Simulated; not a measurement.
# BP (F-43m): V_B, q = 0

One charge state (0) of a vacancy in BP (F-43m), run in a cell of 54 host atoms with 1 B taken out.

Program: an electronic-structure code. Level of theory: plane-wave PAW DFT, r2SCAN; relaxation and single points of a defect supercell. Results are calculated unless marked as measured.

## (1) Starting point

The cell holds 53 atoms: 26 B and 27 P. Its edges and angles: a = 9.479 Å, b = 9.479 Å, c = 9.479 Å, α = 60.0°, β = 60.0°, γ = 60.0°. It derives from BP (space group F-43m). Nearest the centre at fractional (0.667, 0.333, 0.667): P22 at 1.93 Å, P40 at 1.93 Å, P28 at 1.93 Å, P24 at 1.93 Å, B41 at 3.16 Å, B37 at 3.16 Å, B35 at 3.16 Å, B43 at 3.16 Å.

Coordinates:

```xyz
53
Lattice="0.0000 6.7025 6.7025 6.7025 0.0000 6.7025 6.7025 6.7025 0.0000" Properties=species:S:1:pos:R:3 pbc="T T T"
B     0.0000    0.0000    0.0000
P     3.3512    3.3512    3.3512
B     2.2342    2.2342    0.0000
P     5.5854    5.5854    3.3512
B     4.4683    4.4683    0.0000
P     7.8196    7.8196    3.3512
B     2.2342    0.0000    2.2342
P     5.5854    3.3512    5.5854
B     4.4683    2.2342    2.2342
P     7.8196    5.5854    5.5854
B     6.7025    4.4683    2.2342
P    10.0537    7.8196    5.5854
B     4.4683    0.0000    4.4683
P     7.8196    3.3512    7.8196
B     6.7025    2.2342    4.4683
P    10.0537    5.5854    7.8196
B     8.9367    4.4683    4.4683
P    12.2879    7.8196    7.8196
B     0.0000    2.2342    2.2342
P     3.3512    5.5854    5.5854
B     2.2342    4.4683    2.2342
P     5.5854    7.8196    5.5854
B     4.4683    6.7025    2.2342
P     7.8196   10.0537    5.5854
B     2.2342    2.2342    4.4683
P     5.5854    5.5854    7.8196
B     4.4683    4.4683    4.4683
P     7.8196    7.8196    7.8196
B     6.7025    6.7025    4.4683
P    10.0537   10.0537    7.8196
B     4.4683    2.2342    6.7025
P     7.8196    5.5854   10.0537
B     6.7025    4.4683    6.7025
P    10.0537    7.8196   10.0537
B     8.9367    6.7025    6.7025
P    12.2879   10.0537   10.0537
B     0.0000    4.4683    4.4683
P     3.3512    7.8196    7.8196
B     2.2342    6.7025    4.4683
P     5.5854   10.0537    7.8196
B     4.4683    8.9367    4.4683
P     7.8196   12.2879    7.8196
B     2.2342    4.4683    6.7025
P     5.5854    7.8196   10.0537
B     4.4683    6.7025    6.7025
P     7.8196   10.0537   10.0537
P    10.0537   12.2879   10.0537
B     4.4683    4.4683    8.9367
P     7.8196    7.8196   12.2879
B     6.7025    6.7025    8.9367
P    10.0537   10.0537   12.2879
B     8.9367    8.9367    8.9367
P    12.2879   12.2879   12.2879
```

Screening for the image-charge correction: ε∞ = 9.31, ε0 = 9.42, computed on the host (DFPT, PBEsol, on the r2SCAN cell), and a cell off the functional's own equilibrium shifts the ionic part.

The relaxed host is scaled by −1.5 % along all axes; the dielectric constants are those of the unstrained host.

The cell's shortest repeat is 9.5 Å.

The run is spin-polarised, with the moment locked to 3 μB.

## (2) Relaxation, r2SCAN

Random displacements of about 0.05 Å break the site symmetry at the start, so that the relaxation can reach a distorted minimum if there is one. Forces are taken on a 2×2×2 shifted mesh. The moment is locked at 3 μB to get this spin state; other moments, where tried, are runs of their own.

Contents of q0_M3.relax/input.yaml:

```yaml
crystal:
  lattice:
    - [0.0, 2.23416263, 2.23416263]
    - [2.23416263, 0.0, 2.23416263]
    - [2.23416263, 2.23416263, 0.0]
  atoms:
    - { symbol: B, position: [0.0, 0.0, 0.0] }
    - { symbol: P, position: [0.75, 0.75, 0.75] }
  supercell: [3, 3, 3]
  defects: [{ vacancy: 46 }]
basis:
  ecutwfc: 500
  xc_grid: 2
hamiltonian:
  xc: r2scan
  pseudopotentials: { kind: paw, paw: { folder: soft_1 } }
kpoints:
  mp_grid: { grid: [2, 2, 2], shift: [0.5, 0.5, 0.5] }
magnetization:
  spin_polarized: true
  initial_magnetization: 3
  spin_locking: { lock_magnetization: hard }
scf:
  occupations: { method: fixed }
  max_iter: 80
output:
  forces: true
  charged_corrections: { epsilon: 9.31, static_epsilon: 9.42 }
relax:
  f_tol: 0.02
  max_steps: 80
  random_displacement: { amplitude: 0.05, seed: 8801 }
checkpoint:
  write: "../q0_M3.relax.run"
  compress: false
  write_wavefunctions: true
  write_every: 100000
```

Command:

```console
$ dft run input.yaml --threads 8 --pin off --max-ram 15073MiB --backend cpu --events-out ev --progress --plain --runs-dir out
```

Numbers of over 12 decimals in the logs are rounded to 6 here.

The log of the run:

```text
[... repeated set-up lines and file paths are left out, and long positions are rounded to six places ...]
Warning: This run holds its total moment fixed (magnetization.spin_locking.lock_magnetization: hard) and mixes its density by anderson or broyden (scf.mixing.algorithm, typed or taken by auto). [...]
Engine: dft, x86_64-unknown-linux-gnu
Pseudopotentials: kind: paw
Pseudopotential: B, paw, valence charge 3, recommended cutoff 500 eV (meta_gga), soft_1/B.paw
Pseudopotential: P, paw, valence charge 5, recommended cutoff 500 eV (meta_gga), soft_1/P.paw
Functional definition: r2SCAN
  parameter k0 = 0.174
  parameter k1 = 0.065
  parameter a1 = 4.9479
  exchange = r2scan_x(k0 = k0, k1 = k1, a1 = a1)
  correlation = r2scan_c
Crystal: 53 atoms, lattice volume = 602.196 Å³
Basis set: ecut = 500 eV, 15353 PW (Γ), exchange–correlation on 144×144×144 points (8 copies of the dense FFT grid, shifted against one another)
Bands: 161, of which v1, the nominal top of the filled ones, is band 107 counted from 1 (106 counted from 0)
Symmetry: 1 space group operations
k-points: 4 of 8 (time reversal used)
Non-local potential: B, projectors of the file, l = 0: 2, l = 1: 2, l = 2: 1
Non-local potential: P, projectors of the file, l = 0: 2, l = 1: 2, l = 2: 1
PAW form: soft (Blöchl's): semilocal exchange-correlation on the pseudo side does not see the compensation charge
PAW frozen core: B, regenerated for the run's functional (the file was generated under x = pbe(κ = 0.804, μ = 0.219515), c = pbe(β = 0.066725))
PAW frozen core: P, regenerated for the run's functional (the file was generated under x = pbe(κ = 0.804, μ = 0.219515), c = pbe(β = 0.066725))
PAW one-centre angular grid: B, 302 points (default); XC on 223 of its mesh's 2233 points in the sphere
PAW one-centre angular grid: P, 302 points (default); XC on 160 Gauss nodes
Initial density: superposition of atomic densities (chi_scale 0.1, normalization cell)
Starting moments: Σ|m| = 3 μB on 53 of 53 sites
Initial wavefunctions: pseudopotential atomic-orbital guess
Functional: x = r2scan, c = r2scan; τ floored in thin density (d = 2e-4 eV/Å³)
SCF iter   1: F=—  HF=-24598.069972 eV  |F-HF|=—  |Δ(HF+E_count)|=         —  Δρ=4.63e-2 (↑4.50e-2 ↓4.63e-2)  dr2=5.42e1  dr2_τ=1.59e0  dr2_m=2.57e-1  M=3.000 μB ∫|m|=3.002 μB  β_m=1.20  ethr=3.10e-3  ⟨swp⟩=6.1  Hψ=4633  notcnv=0  defer=382
preconditioner: auto → Resta (q_TF=auto, 2.294 Å⁻¹)  ε∞=4.4  [insulator: Δε(μ)=0.613 eV  Ē_g=11.890 eV  n_scr=112 (ndim 8)  ℏωp=22.1 eV  f_vac=0.000  ε∞_Penn≈4.4]
spin=Collinear: Resta preconditioning applied to the charge; magnetization (m = ρ↑ − ρ↓) channel mixes plain (no charge-response kernel on spin).
SCF iter   2: F=—  HF=-24591.358781 eV  |F-HF|=—  |Δ(HF+E_count)|=    6.71e0  Δρ=3.12e-2 (↑3.11e-2 ↓3.12e-2)  dr2=2.42e1  dr2_τ=5.18e-2  dr2_m=3.51e-3  M=3.000 μB ∫|m|=3.082 μB  β_m=1.20  ethr=3.10e-3  ⟨swp⟩=2.5  Hψ=2229  notcnv=0  defer=408  κ⁻¹=1.0e0(r=1)
SCF iter   3: F=—  HF=-24587.413591 eV  |F-HF|=—  |Δ(HF+E_count)|=    3.95e0  Δρ=1.10e-2 (↑1.09e-2 ↓1.10e-2)  dr2=2.65e0  dr2_τ=1.11e-2  dr2_m=4.36e-3  M=3.000 μB ∫|m|=3.121 μB  β_m=1.20  ethr=3.10e-3  ⟨swp⟩=2.2  Hψ=2016  notcnv=0  defer=411  κ⁻¹=6.8e-2(r=2)
SCF iter   4: F=—  HF=-24587.348783 eV  |F-HF|=—  |Δ(HF+E_count)|=   6.48e-2  Δρ=5.51e-3 (↑5.44e-3 ↓5.51e-3)  dr2=7.73e-1  dr2_τ=2.33e-3  dr2_m=6.31e-4  M=3.000 μB ∫|m|=3.092 μB  β_m=1.20  ethr=1.24e-3  ⟨swp⟩=3.5  Hψ=1615  notcnv=0  defer=418  κ⁻¹=6.6e-3(r=3)
SCF iter   5: F=—  HF=-24587.314323 eV  |F-HF|=—  |Δ(HF+E_count)|=   3.45e-2  Δρ=1.13e-3 (↑1.13e-3 ↓1.11e-3)  dr2=1.98e-2  dr2_τ=4.03e-4  dr2_m=1.71e-3  M=3.000 μB ∫|m|=3.082 μB  β_m=1.20  ethr=3.63e-4  ⟨swp⟩=2.8  Hψ=1709  notcnv=0  defer=420  κ⁻¹=5.2e-4(r=4)
SCF iter   6: F=—  HF=-24587.324864 eV  |F-HF|=—  |Δ(HF+E_count)|=   1.05e-2  Δρ=7.73e-4 (↑7.73e-4 ↓7.71e-4)  dr2=1.07e-2  dr2_τ=2.19e-4  dr2_m=5.88e-5  M=3.000 μB ∫|m|=3.082 μB  β_m=1.20  ethr=9.31e-6  ⟨swp⟩=3.5  Hψ=1773  notcnv=0  defer=420  κ⁻¹=1.3e-4(r=5)
SCF iter   7: F=—  HF=-24587.327558 eV  |F-HF|=—  |Δ(HF+E_count)|=   2.69e-3  Δρ=4.13e-4 (↑4.05e-4 ↓4.13e-4)  dr2=2.01e-3  dr2_τ=5.60e-5  dr2_m=3.14e-5  M=3.000 μB ∫|m|=3.079 μB  β_m=1.20  ethr=5.01e-6  ⟨swp⟩=3.1  Hψ=1623  notcnv=0  defer=420  κ⁻¹=6.9e-5(r=6)
SCF iter   8: F=—  HF=-24587.328752 eV  |F-HF|=—  |Δ(HF+E_count)|=   1.19e-3  Δρ=1.83e-4 (↑1.72e-4 ↓1.83e-4)  dr2=4.58e-4  dr2_τ=7.95e-6  dr2_m=7.79e-6  M=3.000 μB ∫|m|=3.078 μB  β_m=1.20  ethr=9.44e-7  ⟨swp⟩=2.6  Hψ=1834  notcnv=0  defer=420  κ⁻¹=4.3e-6(r=7)
SCF iter   9: F=—  HF=-24587.328981 eV  |F-HF|=—  |Δ(HF+E_count)|=   2.29e-4  Δρ=5.36e-5 (↑5.29e-5 ↓5.36e-5)  dr2=4.32e-5  dr2_τ=5.29e-7  dr2_m=9.94e-7  M=3.000 μB ∫|m|=3.079 μB  β_m=1.20  ethr=2.15e-7  ⟨swp⟩=2.0  Hψ=1596  notcnv=0  defer=420  κ⁻¹=1.1e-6(r=8)
SCF iter  10: F=—  HF=-24587.329009 eV  |F-HF|=—  |Δ(HF+E_count)|=   2.77e-5  Δρ=1.39e-5 (↑1.28e-5 ↓1.39e-5)  dr2=2.89e-6  dr2_τ=1.35e-7  dr2_m=1.86e-7  M=3.000 μB ∫|m|=3.079 μB  β_m=1.20  ethr=4.69e-9  ⟨swp⟩=5.0  Hψ=3750  notcnv=0  κ⁻¹=2.7e-7(r=8)
SCF iter  11: F=-24587.329009 eV  HF=-24587.329009 eV  |F-HF|=7.68e-7  |Δ(HF+E_count)|=   5.59e-7  Δρ=8.08e-6 (↑7.78e-6 ↓8.08e-6)  dr2=1.11e-6  dr2_τ=7.34e-8  dr2_m=1.15e-8  M=3.000 μB ∫|m|=3.079 μB  ethr=1.36e-9  ⟨swp⟩=4.0  Hψ=3064  notcnv=0
SCF 1 converged in 11 iterations: F = -24587.329009 eV  dr2 = 1.11e-6
  greatest PAW one-centre occupation: 0.797 electrons in one spin orbital (limit 2), on the P atom at site 27 (counted from 0), in its partial waves of l = 0
relax step   1: F+E_penalty+E_count = -24587.32900858 eV  Δ(F+E_penalty+E_count) = +0.000e0 eV  max|allowed force component| = 1.924e0 eV/Å  Δτ_max = 0.0000 Å  (11 SCF iters, dr2 threshold 1.00e-5 eV, accepted)
[... the SCF cycles and remarks between the steps are left out from here to the last step ...]
relax step   2: F+E_penalty+E_count = -24588.55916460 eV  Δ(F+E_penalty+E_count) = -1.230e0 eV  max|allowed force component| = 9.423e-1 eV/Å  Δτ_max = 0.0528 Å  (6 SCF iters, dr2 threshold 1.00e-4 eV, accepted)
relax step   3: F+E_penalty+E_count = -24588.87205942 eV  Δ(F+E_penalty+E_count) = -3.129e-1 eV  max|allowed force component| = 3.025e-2 eV/Å  Δτ_max = 0.0386 Å  (6 SCF iters, dr2 threshold 5.55e-5 eV, accepted)
relax step   4: F+E_penalty+E_count = -24588.87206354 eV  Δ(F+E_penalty+E_count) = -4.115e-6 eV  max|allowed force component| = 3.033e-2 eV/Å  Δτ_max = 0.0000 Å  (5 SCF iters, accepted)
SCF iter   1: F=—  HF=-24588.872359 eV  |F-HF|=—  |Δ(HF+E_count)|=         —  Δρ=1.40e-4 (↑1.36e-4 ↓1.40e-4)  dr2=2.91e-4  dr2_τ=4.56e-5  dr2_m=1.90e-5  M=3.000 μB ∫|m|=3.086 μB  β_m=1.20  ethr=4.78e-6  ⟨swp⟩=5.0  Hψ=2583  notcnv=0  defer=420
SCF iter   2: F=—  HF=-24588.872575 eV  |F-HF|=—  |Δ(HF+E_count)|=   2.15e-4  Δρ=9.49e-5 (↑9.39e-5 ↓9.49e-5)  dr2=1.48e-4  dr2_τ=3.82e-7  dr2_m=6.37e-7  M=3.000 μB ∫|m|=3.086 μB  β_m=1.20  ethr=1.37e-7  ⟨swp⟩=2.5  Hψ=2083  notcnv=0  defer=420  κ⁻¹=1.0e0(r=1)
SCF iter   3: F=—  HF=-24588.872573 eV  |F-HF|=—  |Δ(HF+E_count)|=   1.17e-6  Δρ=5.32e-5 (↑5.31e-5 ↓5.32e-5)  dr2=4.23e-5  dr2_τ=1.30e-7  dr2_m=1.01e-7  M=3.000 μB ∫|m|=3.086 μB  β_m=1.20  ethr=6.97e-8  ⟨swp⟩=2.4  Hψ=1558  notcnv=0  defer=418  κ⁻¹=2.2e-1(r=2)
SCF iter   4: F=—  HF=-24588.872371 eV  |F-HF|=—  |Δ(HF+E_count)|=   2.02e-4  Δρ=1.39e-5 (↑1.34e-5 ↓1.39e-5)  dr2=2.81e-6  dr2_τ=1.31e-8  dr2_m=1.02e-7  M=3.000 μB ∫|m|=3.086 μB  β_m=1.20  ethr=1.99e-8  ⟨swp⟩=2.8  Hψ=1800  notcnv=0  defer=418  κ⁻¹=1.3e-2(r=3)
SCF iter   5: F=—  HF=-24588.872372 eV  |F-HF|=—  |Δ(HF+E_count)|=   1.29e-6  Δρ=6.34e-6 (↑6.34e-6 ↓6.11e-6)  dr2=6.48e-7  dr2_τ=3.22e-9  dr2_m=8.68e-9  M=3.000 μB ∫|m|=3.086 μB  β_m=1.20  ethr=1.32e-9  ⟨swp⟩=2.8  Hψ=1703  notcnv=0  defer=418  κ⁻¹=4.0e-3(r=4)
SCF iter   6: F=—  HF=-24588.872373 eV  |F-HF|=—  |Δ(HF+E_count)|=   1.92e-7  Δρ=2.84e-6 (↑2.84e-6 ↓2.74e-6)  dr2=1.38e-7  dr2_τ=6.52e-10  dr2_m=3.26e-9  M=3.000 μB ∫|m|=3.086 μB  β_m=1.20  ethr=3.04e-10  ⟨swp⟩=2.5  Hψ=1710  notcnv=0  defer=418  κ⁻¹=6.3e-4(r=5)
SCF iter   7: F=-24588.872373 eV  HF=-24588.872373 eV  |F-HF|=1.04e-8  |Δ(HF+E_count)|=   6.24e-8  Δρ=1.12e-6 (↑1.03e-6 ↓1.12e-6)  dr2=2.18e-8  dr2_τ=1.22e-10  dr2_m=3.05e-10  M=3.000 μB ∫|m|=3.086 μB  ethr=4.69e-11  ⟨swp⟩=4.6  Hψ=3486  notcnv=0
SCF 5 converged in 7 iterations: F = -24588.872373 eV  dr2 = 2.18e-8
relax step   5: F+E_penalty+E_count = -24588.87237265 eV  Δ(F+E_penalty+E_count) = -3.091e-4 eV  max|allowed force component| = 1.781e-2 eV/Å  Δτ_max = 0.0061 Å  (7 SCF iters, accepted)
NSCF: frozen V_eff on 4 k-points
the band table was solved once a step of the walk had ended and its energy, with any forces and stress, was formed, with the checks that follow a solve (7950 applications of the Hamiltonian). They found nothing against the state; [...]
iter 1 solved again at ethr=1.02e-11 eV; its pass at ethr=3.10e-3 eV (dr2=2.18e-8 eV) is discarded
SCF iter   1: F=—  HF=-24588.872373 eV  |F-HF|=—  |Δ(HF+E_count)|=         —  Δρ=1.12e-6 (↑1.03e-6 ↓1.12e-6)  dr2=2.18e-8  dr2_τ=1.22e-10  dr2_m=3.04e-10  M=3.000 μB ∫|m|=3.086 μB  β_m=1.20  ethr=1.02e-11  ⟨swp⟩=1.0  Hψ=3600  notcnv=0
SCF iter   2: F=-24588.872373 eV  HF=-24588.872373 eV  |F-HF|=6.56e-9  |Δ(HF+E_count)|=   7.40e-9  Δρ=8.14e-7 (↑7.87e-7 ↓8.14e-7)  dr2=1.20e-8  dr2_τ=4.44e-11  dr2_m=1.65e-11  M=3.000 μB ∫|m|=3.086 μB  ethr=1.02e-11  ⟨swp⟩=3.0  Hψ=2563  notcnv=0
SCF 6 converged in 2 iterations: F = -24588.872373 eV  dr2 = 1.20e-8
NSCF: frozen V_eff on 4 k-points
the band table was solved once a step of the walk had ended and its energy, with any forces and stress, was formed, with the checks that follow a solve (4823 applications of the Hamiltonian). They found nothing against the state; [...]
SCF converged after 2 iterations
Stability not checked: this state was not tested for a lower state beside it, because the mixer in use, unlike msr1, does not test its closes by its own steps (another_mixer; see scf.mixing.algorithm and scf.lower_state_search)
Magnetization: 3.0000 μB (108.0000 up, 105.0000 down)
Absolute magnetization: 3.0877 μB (∫|ρ↑−ρ↓|, with the PAW one-centre terms)
Spin contamination: 0.0146 ħ² per cell (⟨S²⟩ above its minimum at these occupations)
Per-site moments (μB) at R_I (Å): [(0.00116097, 0.797638), (0.033124, 0.797653), (0.000958901, 0.797785), [... 50 left out ...]
Free energy (F): -24588.872373 eV
Harris-Foulkes:  -24588.872373 eV  (|F-HF|=6.56e-9)
Internal energy: -24588.872373 eV  (E = F + TS)
E sigma→0 (E₀):  -24588.872373 eV
Fermi energy:    9.812971 (↑ 9.998864, ↓ 9.145005) eV
--- Per-component energies (eV) ---
  E_band       = 573.477761
  E_kinetic    = 3262.587548
  E_local      = -1602.503139  (includes V_loc(G=0)·N_el)
  E_nonlocal   = 1048.048558
  E_hartree    = 467.094708
  E_xc         = -2725.437199
  E_vxc        = -2925.056152  (∫ρ·V_xc dr)
  E_paw        = -17355.490922  (= ΣΔE_a)
  E_vpaw       = -276.435209  (= ΣTr[D̂ρ^β])
  E_aug_tail   = 0.000007  (compensation charges beyond the density's cutoff)
  E_vtau       = 132.646871  (kinetic-family band-sum trace: ∫τ·v_τ [+ j·A + Jᵃ·Aᵃ] dr)
  E_ewald      = -7680.239696
  E_core_change = -2.932238  (= ΣΔE_core)
  E_smearing   = -0.000000  (= −TS)
  E_closure    = 0.000000  (closes the sum)
  Σ components = -24588.872373   (vs F -24588.872373, Δ=0.00e0)
--- Forces (eV/Å), atoms counted from 1 ---
  atom   1  B      0.00180639     0.00011978    -0.01100115
  atom   2  P     -0.00335611     0.00216367     0.01403495
  [... 2 atoms left out ...]
  atom   5  B      0.00260244     0.00304554    -0.00845059
  [... 5 atoms left out ...]
  atom  11  B      0.00124275    -0.00360598    -0.01778804
  [... 10 atoms left out ...]
  atom  22  P      0.00545053     0.01063991     0.00556107
  [... 1 atom left out ...]
  atom  24  P     -0.00299242     0.00886370     0.01746820
  atom  25  B     -0.00373448    -0.00430841    -0.01409915
  [... 2 atoms left out ...]
  atom  28  P     -0.00784831     0.00682989     0.00233564
  [... 6 atoms left out ...]
  atom  35  B     -0.00067079    -0.00034985    -0.00679180
  [... 4 atoms left out ...]
  atom  40  P      0.00074476    -0.00274686     0.01273641
  [... 2 atoms left out ...]
  atom  43  B      0.00160884    -0.00260653    -0.01559398
  [... 8 atoms left out ...]
  atom  52  B      0.00457843    -0.00381623    -0.00838563
  [... 1 atom left out ...]
  max |Σ_I F_I| component: 1.29e-3 eV/Å
--- Band table (eV; the first three rows and the last of 8) ---
  k-point 0 ↑: bands = ["-6.8610", "-5.7981", "-5.1395", "-5.1393", [... 153 left out ...] "15.9904", "15.9954", "16.3494", "16.3507"]
  k-point 1 ↑: bands = ["-6.5077", "-6.1447", "-5.7868", "-5.4716", [... 153 left out ...] "16.1353", "16.2036", "16.3303", "16.4379"]
  [... further k-points left out ...]
--- Relaxed structure (5 steps of the walk, 5 accepted, 0 SCFs on fresh bases) ---
  F+E_penalty+E_count = -24588.87237265 eV   max|allowed force component| = 1.781e-2 eV/Å
  atoms:
    - { symbol: B, position: [-0.000392, 0.000138, -0.000223] }
    - { symbol: P, position: [0.249583, 0.249878, 0.249964] }
    [... 2 atoms left out ...]
    - { symbol: B, position: [-0.001431, 0.000616, 0.666801] }
    [... 5 atoms left out ...]
    - { symbol: B, position: [-0.001564, 0.333693, 0.666858] }
    [... 10 atoms left out ...]
    - { symbol: P, position: [0.583408, 0.250431, 0.583565] }
    [... 1 atom left out ...]
    - { symbol: P, position: [0.582693, 0.249769, 0.916720] }
    - { symbol: B, position: [0.333535, 0.333591, -0.001149] }
    [... 2 atoms left out ...]
    - { symbol: P, position: [0.582717, 0.583594, 0.583017] }
    [... 6 atoms left out ...]
    - { symbol: B, position: [0.333521, 0.665647, 0.666833] }
    [... 4 atoms left out ...]
    - { symbol: P, position: [0.916274, 0.249834, 0.583116] }
    [... 2 atoms left out ...]
    - { symbol: B, position: [0.666703, 0.333679, -0.001457] }
    [... 8 atoms left out ...]
    - { symbol: B, position: [0.666709, 0.665418, 0.666875] }
    [... 1 atom left out ...]
```

Wall time 2.2 min (8 threads of Intel Xeon Platinum 8375C at 2.90GHz (Ice Lake), shared host); peak memory 5.2 GiB; 15 min of CPU time.

Step by step:

| step | energy less that of the first step (eV) | largest force component (eV/Å) |
| --- | --- | --- |
| 1 | 0.0000 | 1.9243 |
| 2 | -1.2302 | 0.9423 |
| 3 | -1.5431 | 0.0303 |
| 4 | -1.5431 | 0.0303 |
| 5 | -1.5434 | 0.0178 |

The atoms that moved most (Å, from the sites as typed, ahead of the random displacement, the mean shift of all atoms taken out):

| atom | dx | dy | dz | length |
| --- | --- | --- | --- | --- |
| B41 | 0.007 | 0.004 | 0.008 | 0.011 |
| B29 | 0.004 | 0.007 | 0.007 | 0.011 |
| B45 | 0.007 | 0.007 | 0.004 | 0.011 |
| B43 | -0.007 | -0.006 | 0.005 | 0.010 |
| B52 | -0.006 | 0.005 | -0.006 | 0.010 |
| P22 | 0.005 | 0.005 | 0.006 | 0.010 |
| B11 | 0.005 | -0.006 | -0.006 | 0.009 |
| B5 | 0.006 | -0.005 | -0.003 | 0.009 |

The largest force component ends at 0.0178 eV/Å, within the tolerance of 0.02 eV/Å. The energy fell by 1.54 eV, counted from the randomly displaced start.

Neighbours of the ideal centre at the end:

| atom | distance (Å) |
| --- | --- |
| P22 | 1.929 |
| P40 | 1.932 |
| P24 | 1.935 |
| P28 | 1.937 |
| B11 | 3.147 |
| B43 | 3.148 |
| B52 | 3.149 |
| B5 | 3.150 |
| B9 | 3.151 |
| B37 | 3.151 |
| B41 | 3.151 |
| B50 | 3.153 |
| B45 | 3.153 |
| B29 | 3.153 |
| B25 | 3.153 |
| B35 | 3.154 |

(Part 1 of 2 ends here.)

[Logs are printed without paths, hosts, clocks, repeated set-up lines and the standing remarks that a program may print on its own settings, such as how far it seeks lower states.]

[Hosts, paths, dates, database ids (printed as entryN), source tags and the programs' standing remarks are cut or masked in the printed files.]

[A defect's name tells the site on which it was built; relaxed atoms can leave that site.]

[For some hosts the program warned that the k-mesh of the response run may be too coarse for force constants and the static dielectric constant; such warnings are not shown here.]
